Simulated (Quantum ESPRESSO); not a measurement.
# ZnS (F-43m): potentials for phonons, part 2 of 3

Wanted: the same phonon run on ZnS (F-43m) at several levels.

Quantum ESPRESSO 7.5; DFT LDA, scalar-relativistic, plane waves, JTH PAW pseudopotentials.

So far. Step 2 (A first look): A gap of 1.8 eV opens on this mesh, so the crystal is taken as an insulator; the start stands at -5.0 GPa. Step 4 (Ground state): The cell stands at 0.001 GPa, close enough for phonons.

The database entry behind the starting cell differs from later determinations by our own check (about 0.1 % short), so it need not match the best structure at ambient conditions.

### Step 5. Linear response at Γ

At q = 0 one unit cell holds all displacements; symmetry groups them into irreducible representations that are solved one by one. The response to a field gives ε∞ and the Born charges, which polar modes need.

Input file ph.in:

```
phonons
&INPUTPH
  prefix = 'x'
  outdir = './tmp'
  fildyn = 'g.dyn'
  tr2_ph = 1.0d-18
  epsil  = .true.
/
0.000000000000 0.000000000000 0.000000000000
```

The run is started by

```sh
> OMP_NUM_THREADS=1 mpirun -n 4 ph.x -nk 4 -in ph.in > ph.out
```

The program printed:

```text
[banners, grids, parts of the stress and lines that vanish by symmetry left out]
[banner, memory and clock lines left out]
Program PHONON v.7.5

     ./tmp/x.save/

     file Zn.upf: wavefunction(s)  0S 0P 0P 3D 0D renormalized
     file S.upf: wavefunction(s)  3S 0S 3P 0P renormalized

     IMPORTANT: XC functional enforced from input :
     Exchange-correlation= PW
                           (   1   4   0   0   0   0   0)
     Any further DFT definition will be discarded
     Please, verify this is what you really want

     G-vector sticks info

     Check: negative core charge=   -0.000007

     negative rho (up, down):  5.340E-02 0.000E+00
     Reading collected, re-writing distributed wavefunctions in ./tmp/

     Number and degeneracy of irreps per q-point
       N         xq(1)         xq(2)         xq(3)   N irreps
       1   0.000000000   0.000000000   0.000000000       2
        3   3

     Calculation of q =    0.0000000   0.0000000   0.0000000

     phonons

     bravais-lattice index     =            0
     lattice parameter (alat)  =       7.0739  a.u.
     unit-cell volume          =     250.3053 (a.u.)^3
     number of atoms/cell      =            2
     number of atomic types    =            2
     kinetic-energy cut-off    =      50.0000  Ry
     charge density cut-off    =     250.0000  Ry
     convergence threshold     =      1.0E-18
     beta                      =       0.7000
     number of iterations used =            4
     Exchange-correlation= PW
                           (   1   4   0   0   0   0   0)

     celldm(1)=    7.07395  celldm(2)=    0.00000  celldm(3)=    0.00000
     celldm(4)=    0.00000  celldm(5)=    0.00000  celldm(6)=    0.00000

     crystal axes: (cart. coord. in units of alat)
               a(1) = (  0.0000  0.7071  0.7071 )
               a(2) = (  0.7071  0.0000  0.7071 )
               a(3) = (  0.7071  0.7071  0.0000 )

     reciprocal axes: (cart. coord. in units 2 pi/alat)
               b(1) = ( -0.7071  0.7071  0.7071 )
               b(2) = (  0.7071 -0.7071  0.7071 )
               b(3) = (  0.7071  0.7071 -0.7071 )

     Atoms inside the unit cell:

     Cartesian axes

     site n.  atom      mass           positions (alat units)
        1  Zn     65.3800   tau(    1) = (    0.35355    0.35355    0.35355  )
        2  S      32.0600   tau(    2) = (    0.00000    0.00000    0.00000  )

     Computing dynamical matrix for
                    q = (   0.0000000   0.0000000   0.0000000 )

     25 Sym.Ops. (with q -> -q+G )

     G cutoff =  316.8865  (  16625 G-vectors)     FFT grid: ( 36, 36, 36)
     G cutoff =  253.5092  (  12039 G-vectors)  smooth grid: ( 32, 32, 32)
     number of k points=    29
                       cart. coord. in units 2pi/alat
        k(    1) = (   0.0000000   0.0000000   0.0000000), wk =   0.0039062
        k(    2) = (   0.0883883   0.0883883  -0.0883883), wk =   0.0312500
        k(    3) = (   0.1767767   0.1767767  -0.1767767), wk =   0.0312500
        [... further k-points left out ...]

     PseudoPot. # 1 for Zn read from file:
     ./pseudo/Zn.upf
     Pseudo is Projector augmented-wave + core cor, Zval = 12.0
     Shape of augmentation charge: SINC**2
     Using radial grid of 1049 points,  6 beta functions with:
                l(1) =   0
                l(2) =   0
                l(3) =   1
                l(4) =   1
                l(5) =   2
                l(6) =   2
     Q(r) pseudized with 0 coefficients

     PseudoPot. # 2 for S  read from file:
     ./pseudo/S.upf
     Pseudo is Projector augmented-wave + core cor, Zval =  6.0
     Shape of augmentation charge: SINC**2
     Using radial grid of  999 points,  4 beta functions with:
                l(1) =   0
                l(2) =   0
                l(3) =   1
                l(4) =   1
     Q(r) pseudized with 0 coefficients

     Mode symmetry, T_d (-43m)  point group:

     Electric field:
     Dielectric constant
     Born effective charges as d Force / d E

     Atomic displacements:
     There are    2 irreducible representations

     Representation     1      3 modes -  To be done

     Representation     2      3 modes -  To be done

     Alpha used in Ewald sum =   2.5000

     negative rho (up, down):  5.340E-02 0.000E+00

     Electric Fields Calculation

      iter #   1   av.it.:   8.4
      thresh= 1.000E-02 alpha_mix =  0.700 |ddv_scf|^2 =  2.775E-07

      iter #   2   av.it.:  13.9
      thresh= 5.267E-05 alpha_mix =  0.700 |ddv_scf|^2 =  3.231E-08

      iter #   3   av.it.:  13.7
      thresh= 1.798E-05 alpha_mix =  0.700 |ddv_scf|^2 =  2.150E-10

      iter #   4   av.it.:  14.0
      thresh= 1.466E-06 alpha_mix =  0.700 |ddv_scf|^2 =  2.872E-12

      iter #   5   av.it.:  14.2
      thresh= 1.695E-07 alpha_mix =  0.700 |ddv_scf|^2 =  1.344E-13

      iter #   6   av.it.:  13.7
      thresh= 3.667E-08 alpha_mix =  0.700 |ddv_scf|^2 =  1.622E-16

      iter #   7   av.it.:  15.1
      thresh= 1.274E-09 alpha_mix =  0.700 |ddv_scf|^2 =  8.842E-18

      iter #   8   av.it.:  15.4
      thresh= 2.974E-10 alpha_mix =  0.700 |ddv_scf|^2 =  2.485E-20

     End of electric fields calculation

          Dielectric constant in cartesian axis

          (       6.311145232       0.000000000       0.000000000 )
          (       0.000000000       6.311145232       0.000000000 )
          (       0.000000000      -0.000000000       6.311145232 )

          Effective charges (d Force / dE) in cartesian axis without acoustic sum rule applied (asr)

           atom    1  Zn    Mean Z*:        1.90603
      Ex  (        1.90603       -0.00000       -0.00000 )
      Ey  (       -0.00000        1.90603        0.00000 )
      Ez  (        0.00000        0.00000        1.90603 )
           atom    2  S     Mean Z*:       -1.92900
      Ex  (       -1.92900       -0.00000        0.00000 )
      Ey  (        0.00000       -1.92900        0.00000 )
      Ez  (        0.00000        0.00000       -1.92900 )

          Effective charges Sum: Mean:       -0.02297
             -0.02297        0.00000        0.00000
             -0.00000       -0.02297        0.00000
             -0.00000        0.00000       -0.02297

          Effective charges (d Force / dE) in cartesian axis with asr applied:
           atom    1  Zn    Mean Z*:        1.91752
      E*x (        1.91752       -0.00000       -0.00000 )
      E*y (       -0.00000        1.91752        0.00000 )
      E*z (       -0.00000       -0.00000        1.91752 )
           atom    2  S     Mean Z*:       -1.91752
      E*x (       -1.91752        0.00000        0.00000 )
      E*y (        0.00000       -1.91752       -0.00000 )
      E*z (        0.00000        0.00000       -1.91752 )

     Representation #   1 modes #   1   2   3

     Self-consistent Calculation

      iter #   1   av.it.:   8.1
      thresh= 1.000E-02 alpha_mix =  0.700 |ddv_scf|^2 =  2.040E-07

      iter #   2   av.it.:  14.1
      thresh= 4.516E-05 alpha_mix =  0.700 |ddv_scf|^2 =  2.062E-08

      iter #   3   av.it.:  13.9
      thresh= 1.436E-05 alpha_mix =  0.700 |ddv_scf|^2 =  3.046E-10

      iter #   4   av.it.:  14.0
      thresh= 1.745E-06 alpha_mix =  0.700 |ddv_scf|^2 =  1.033E-12

      iter #   5   av.it.:  14.2
      thresh= 1.017E-07 alpha_mix =  0.700 |ddv_scf|^2 =  3.236E-14

      iter #   6   av.it.:  14.2
      thresh= 1.799E-08 alpha_mix =  0.700 |ddv_scf|^2 =  2.544E-16

[...]
End of self-consistent calculation

     Convergence has been achieved

     Representation #   2 modes #   4   5   6

     Self-consistent Calculation

[...]
iter #   3   av.it.:  14.3
      thresh= 1.799E-05 alpha_mix =  0.700 |ddv_scf|^2 =  2.048E-09

      iter #   4   av.it.:  14.1
      thresh= 4.525E-06 alpha_mix =  0.700 |ddv_scf|^2 =  1.137E-10

      iter #   5   av.it.:  14.3
      thresh= 1.066E-06 alpha_mix =  0.700 |ddv_scf|^2 =  4.996E-13

      iter #   6   av.it.:  14.9
      thresh= 7.069E-08 alpha_mix =  0.700 |ddv_scf|^2 =  4.214E-15

      iter #   7   av.it.:  14.3
      thresh= 6.492E-09 alpha_mix =  0.700 |ddv_scf|^2 =  1.917E-16

      iter #   8   av.it.:  14.6
      thresh= 1.385E-09 alpha_mix =  0.700 |ddv_scf|^2 =  1.277E-18

      iter #   9   av.it.:  14.7
      thresh= 1.130E-10 alpha_mix =  0.700 |ddv_scf|^2 =  5.706E-21

     End of self-consistent calculation

     Convergence has been achieved

     Number of q in the star =    1
     List of q in the star:
          1   0.000000000   0.000000000   0.000000000

          Dielectric constant in cartesian axis

          (       6.311145232       0.000000000       0.000000000 )
          (       0.000000000       6.311145232       0.000000000 )
          (       0.000000000      -0.000000000       6.311145232 )

          Effective charges (d Force / dE) in cartesian axis without acoustic sum rule applied (asr)

           atom    1  Zn    Mean Z*:        1.90603
      Ex  (        1.90603       -0.00000       -0.00000 )
      Ey  (       -0.00000        1.90603        0.00000 )
      Ez  (        0.00000        0.00000        1.90603 )
           atom    2  S     Mean Z*:       -1.92900
      Ex  (       -1.92900       -0.00000        0.00000 )
      Ey  (        0.00000       -1.92900        0.00000 )
      Ez  (        0.00000        0.00000       -1.92900 )

          Effective charges Sum: Mean:       -0.02297
             -0.02297        0.00000        0.00000
             -0.00000       -0.02297        0.00000
             -0.00000        0.00000       -0.02297

          Effective charges (d Force / dE) in cartesian axis with asr applied:
           atom    1  Zn    Mean Z*:        1.91752
      E*x (        1.91752       -0.00000       -0.00000 )
      E*y (       -0.00000        1.91752        0.00000 )
      E*z (       -0.00000       -0.00000        1.91752 )
           atom    2  S     Mean Z*:       -1.91752
      E*x (       -1.91752        0.00000        0.00000 )
      E*y (        0.00000       -1.91752       -0.00000 )
      E*z (        0.00000        0.00000       -1.91752 )

     Diagonalizing the dynamical matrix

     q = (    0.000000000   0.000000000   0.000000000 )

 **************************************************************************
     freq (    1) =       0.027283 [THz] =       0.910052 [cm-1]
     freq (    2) =       0.027283 [THz] =       0.910052 [cm-1]
     freq (    3) =       0.027283 [THz] =       0.910052 [cm-1]
     freq (    4) =       8.733108 [THz] =     291.305111 [cm-1]
     freq (    5) =       8.733108 [THz] =     291.305111 [cm-1]
     freq (    6) =       8.733108 [THz] =     291.305111 [cm-1]
 **************************************************************************

     Mode symmetry, T_d (-43m)  point group:

     freq (   1-   3) =          0.9  [cm-1]   --> T_2  G_15 P_4   I+R
     freq (   4-   6) =        291.3  [cm-1]   --> T_2  G_15 P_4   I+R
```

The job ended after 54 s (4 MPI ranks of Arm Neoverse V2, shared host).

Numbers from this step:

- miss of the charge sum rule: 0.02297 e
- largest acoustic frequency at the zone centre before the sum rule: 0.91 cm⁻¹
- highest optical zone-centre mode (no LO-TO term): 291.3 cm⁻¹
- lowest optical zone-centre mode: 291.3 cm⁻¹
- mean high-frequency dielectric constant: 6.311
- largest Born charge in size (third of the trace): 1.929 e

Born charge (rows field, columns displacement), before the sum rule (e), principal values of the symmetric part by kind of site:

| atom | atoms with these values | low | middle | high | mean |
| --- | --- | --- | --- | --- | --- |
| Zn1 | 1 | 1.91 | 1.91 | 1.91 | 1.91 |
| S2 | 1 | -1.93 | -1.93 | -1.93 | -1.93 |

In full for S2:

```
-1.93  0.00  0.00
 0.00 -1.93  0.00
 0.00  0.00 -1.93
```

High-frequency dielectric tensor:

```
6.31 0.00 0.00
0.00 6.31 0.00
0.00 0.00 6.31
```

The acoustic modes at Γ come out as far as 0.9 cm⁻¹ from zero, where they should vanish, a small numerical error; the Born charges miss their sum rule by 0.023 e, which is fair.

### Step 6. Modes with the sum rule

A rigid shift of the crystal must cost nothing, but grids and finite bases break this; the acoustic sum rule is imposed before the matrix is diagonalised again. With Born charges the intensities follow, and the static dielectric tensor.

Input file dynmat.in:

```
&INPUT
  fildyn = 'g.dyn'
  asr    = 'simple'
  fileig = 'dynmat.eig'
  lperm  = .true.
/
```

The run is started by

```sh
> dynmat.x -in dynmat.in > dynmat.out
```

The program printed:

```text
[banner, memory and clock lines left out]
Program DYNMAT v.7.5

     Reading Dynamical Matrix from file g.dyn
     ...Force constants read
     ...epsilon and Z* read
     A direction for q was not specified:TO-LO splitting will be absent

     Polarizability (A^3 units)
     multiply by 0.360961 for Clausius-Mossotti correction
        15.676598    0.000000    0.000000
         0.000000   15.676598   -0.000000
         0.000000    0.000000   15.676598

     IR activities are in (D/A)^2/amu units

# mode   [cm-1]    [THz]      IR
    1     -0.00   -0.0000    0.0000
    2     -0.00   -0.0000    0.0000
    3     -0.00   -0.0000    0.0000
    4    291.30    8.7331    3.9434
    5    291.30    8.7331    3.9434
    6    291.30    8.7331    3.9434

Electronic dielectric permittivity tensor (relative, adimensional)
         6.311145    0.000000    0.000000
         0.000000    6.311145   -0.000000
         0.000000    0.000000    6.311145

 ... with zone-center polar mode contributions
         8.983292    0.000000    0.000000
         0.000000    8.983292    0.000000
         0.000000    0.000000    8.983292
```

Run time: 0.49 s. Hardware: 1 thread.

This step gave:

```
mean static dielectric constant : 8.983
```

Unit eigenvectors of the mass-weighted matrix after the sum rule; no LO-TO term. The modes at Γ (shares of kinetic energy by element, %):

```
mode  frequency (cm⁻¹)  symmetry  Zn %  S %
   1               0.0  acoustic    67   33
   2               0.0  acoustic    67   33
   3               0.0  acoustic    67   33
   4             291.3        T2    33   67
   5             291.3        T2    33   67
   6             291.3        T2    33   67
```

Displacements in mode 6 (291.3 cm⁻¹), the largest set to 1:
```
Zn1 -0.49  0.00  0.00
S2   1.00  0.00  0.00
```

Degenerate modes summed, no LO-TO term. Infrared lines, with heights relative to the strongest:

```csv
position (cm⁻¹),lines merged,label,"IR intensity, relative"
291,3,T2,100
```

Static dielectric tensor (ions relaxed, fixed cell):

```
8.98 0.00 0.00
0.00 8.98 0.00
0.00 0.00 8.98
```

The rule moves no optical mode by more than 0.1 cm⁻¹.

### Step 7. The LO-TO splitting (1 0 0)

A longitudinal polar mode sets up a macroscopic field that stiffens it; the term hangs on the direction from which q goes to zero.

Input file dynmat.in:

```
&INPUT
  fildyn = 'g.dyn'
  asr    = 'simple'
  fileig = 'dynmat.eig'
  q(1)   = 1.0
  q(2)   = 0.0
  q(3)   = 0.0
/
```

The run is started by

```sh
> dynmat.x -in dynmat.in > dynmat.out
```

The program printed:

```text
[banner, memory and clock lines left out]
Program DYNMAT v.7.5

     Reading Dynamical Matrix from file g.dyn
     ...Force constants read
     ...epsilon and Z* read

     Polarizability (A^3 units)
     multiply by 0.360961 for Clausius-Mossotti correction
        15.676598    0.000000    0.000000
         0.000000   15.676598   -0.000000
         0.000000    0.000000   15.676598

     IR activities are in (D/A)^2/amu units

# mode   [cm-1]    [THz]      IR
    1     -0.00   -0.0000    0.0000
    2     -0.00   -0.0000    0.0000
    3      0.00    0.0000    0.0000
    4    291.30    8.7331    3.9434
    5    291.30    8.7331    3.9434
    6    347.55   10.4191    3.9434
```

Wall time 0.47 s (1 thread).

This step gave:

* highest mode moved by the LO-TO term: 347.6 cm⁻¹

Zone-centre frequencies as printed; negative means imaginary. Modes:

```csv
mode,frequency (cm⁻¹)
1,0
2,0
3,0
4,291.3
5,291.3
6,347.6
```

The field moves one mode, from 291 to 348 cm⁻¹; the others stay.

### Step 8. Relaxing the cell and atoms, LDA, PseudoDojo NC

Each level has its own equilibrium cell, and frequencies belong to that cell.

The potential files change with the level, under the same file names as before.

This step: DFT LDA, scalar-relativistic, plane waves, PseudoDojo norm-conserving pseudopotentials (Quantum ESPRESSO 7.5).

Input file relax.in:

```
&CONTROL
  calculation   = 'vc-relax'
  prefix        = 'x'
  outdir        = './tmp'
  pseudo_dir    = './pseudo'
  tprnfor       = .true.
  tstress       = .true.
  forc_conv_thr = 2.0d-05
  etot_conv_thr = 1.0d-07
  nstep         = 40
/
&SYSTEM
  ibrav       = 0
  nat         = 2
  ntyp        = 2
  ecutwfc     = 76.0
  occupations = 'fixed'
  nbnd        = 15
/
&ELECTRONS
  conv_thr         = 1.0d-11
  mixing_beta      = 0.7
  electron_maxstep = 100
/
&IONS
/
&CELL
  press_conv_thr = 0.2
/
ATOMIC_SPECIES
 Zn     65.3800  Zn.upf
 S      32.0600  S.upf
CELL_PARAMETERS angstrom
     0.000000000    2.646962819    2.646962819
     2.646962819    0.000000000    2.646962819
     2.646962819    2.646962819    0.000000000
ATOMIC_POSITIONS crystal
 Zn     0.250000000   0.250000000   0.250000000
 S      0.000000000   0.000000000   0.000000000
K_POINTS automatic
 8 8 8 0 0 0
```

The run is started by

```sh
> OMP_NUM_THREADS=1 mpirun -n 4 pw.x -nk 4 -in relax.in > relax.out
```

The program printed:

```text
[banners, grids, parts of the stress and lines that vanish by symmetry left out]
[banner, memory and clock lines left out]
Program PWSCF v.7.5

[...]
kinetic-energy cutoff     =      76.0000  Ry
     charge density cutoff     =     304.0000  Ry
     scf convergence threshold =      1.0E-11
[...]
energy convergence thresh.=      1.0E-07
     force convergence thresh. =      2.0E-05
     press convergence thresh. =      2.0E-01
     Exchange-correlation= SLA  PW   NOGX NOGC
                           (   1   4   0   0   0   0   0)
[...]
24 Sym. Ops. (no inversion) found
[...]
number of k points=    29
[...]
End of self-consistent calculation
[...]
highest occupied, lowest unoccupied level (ev):     7.9595   10.0915
!    total energy              =    -440.08037961 Ry
[...]
convergence has been achieved in  10 iterations
[...]
kinetic-energy cutoff     =      76.0000  Ry
     charge density cutoff     =     304.0000  Ry
     scf convergence threshold =      1.0E-13
[...]
press convergence thresh. =      2.0E-01
     Exchange-correlation= SLA  PW   NOGX NOGC
                           (   1   4   0   0   0   0   0)
[...]
24 Sym. Ops. (no inversion) found
[...]
number of k points=    29
[...]
End of self-consistent calculation
[...]
highest occupied, lowest unoccupied level (ev):     8.0036   10.1483
!    total energy              =    -440.08036779 Ry
[...]
convergence has been achieved in  12 iterations
[...]
atom    1 type  1   force =    -0.00000000    0.00000000    0.00000000
     atom    2 type  2   force =    -0.00000000    0.00000000    0.00000000
     Total force =     0.000000     Total SCF correction =     0.000000
[...]
total   stress  (Ry/bohr**3)                   (kbar)     P=       -0.22
[...]
XML data file, charge density, pseudopotentials, collected wavefunctions
```

It took 21 s on 4 MPI ranks; 85 s of CPU time.

Little changed from the start: no atom moved by 0.005 Å and no cell edge by 0.1 %.

This step gave:

```
volume per atom   : 18.49 Å³
pressure          : -0.02200 GPa
gap on the k-mesh : 2.145 eV
```

The volume changes by -0.3 % from the cell with which this run began.

### Step 9. Self-consistent run for the response, LDA, PseudoDojo NC

Input file scf.in:

```
&CONTROL
  calculation = 'scf'
  prefix      = 'x'
  outdir      = './tmp'
  pseudo_dir  = './pseudo'
  tprnfor     = .true.
  tstress     = .true.
/
&SYSTEM
  ibrav       = 0
  nat         = 2
  ntyp        = 2
  ecutwfc     = 76.0
  occupations = 'fixed'
  nbnd        = 15
/
&ELECTRONS
  conv_thr         = 1.0d-12
  mixing_beta      = 0.7
  electron_maxstep = 100
/
ATOMIC_SPECIES
 Zn     65.3800  Zn.upf
 S      32.0600  S.upf
CELL_PARAMETERS angstrom
     0.000000000    2.644468625    2.644468625
     2.644468625    0.000000000    2.644468625
     2.644468625    2.644468625    0.000000000
ATOMIC_POSITIONS crystal
 Zn     0.250000000   0.250000000   0.250000000
 S      0.000000000   0.000000000   0.000000000
K_POINTS automatic
 8 8 8 0 0 0
```

The run is started by

```sh
> OMP_NUM_THREADS=1 mpirun -n 4 pw.x -nk 4 -in scf.in > scf.out
```

The program printed:

```text
[banners, grids, parts of the stress and lines that vanish by symmetry left out]
[banner, memory and clock lines left out]
Program PWSCF v.7.5

[...]
kinetic-energy cutoff     =      76.0000  Ry
     charge density cutoff     =     304.0000  Ry
     scf convergence threshold =      1.0E-12
[...]
Exchange-correlation= SLA  PW   NOGX NOGC
                           (   1   4   0   0   0   0   0)
[...]
24 Sym. Ops. (no inversion) found
[...]
number of k points=    29
[...]
End of self-consistent calculation
[...]
highest occupied, lowest unoccupied level (ev):     8.0036   10.1483
!    total energy              =    -440.08036779 Ry
[...]
convergence has been achieved in  10 iterations
[...]
atom    1 type  1   force =    -0.00000000   -0.00000000    0.00000000
     atom    2 type  2   force =     0.00000000    0.00000000   -0.00000000
     Total force =     0.000000     Total SCF correction =     0.000000
[...]
total   stress  (Ry/bohr**3)                   (kbar)     P=       -0.22
[...]
XML data file, charge density, pseudopotentials, collected wavefunctions
```

Elapsed: 6.4 s, on 4 MPI ranks; 25 s of CPU time.

(Part 2 of 3 ends here.)

[Host names and launcher messages were left out of these logs when they were recorded.]

[Logs are printed without paths, hosts, clocks, repeated set-up lines and the standing remarks that a program may print on its own settings, such as how far it seeks lower states.]

[Hosts, paths, dates, database ids (printed as entryN), source tags and the programs' standing remarks are cut or masked in the printed files.]
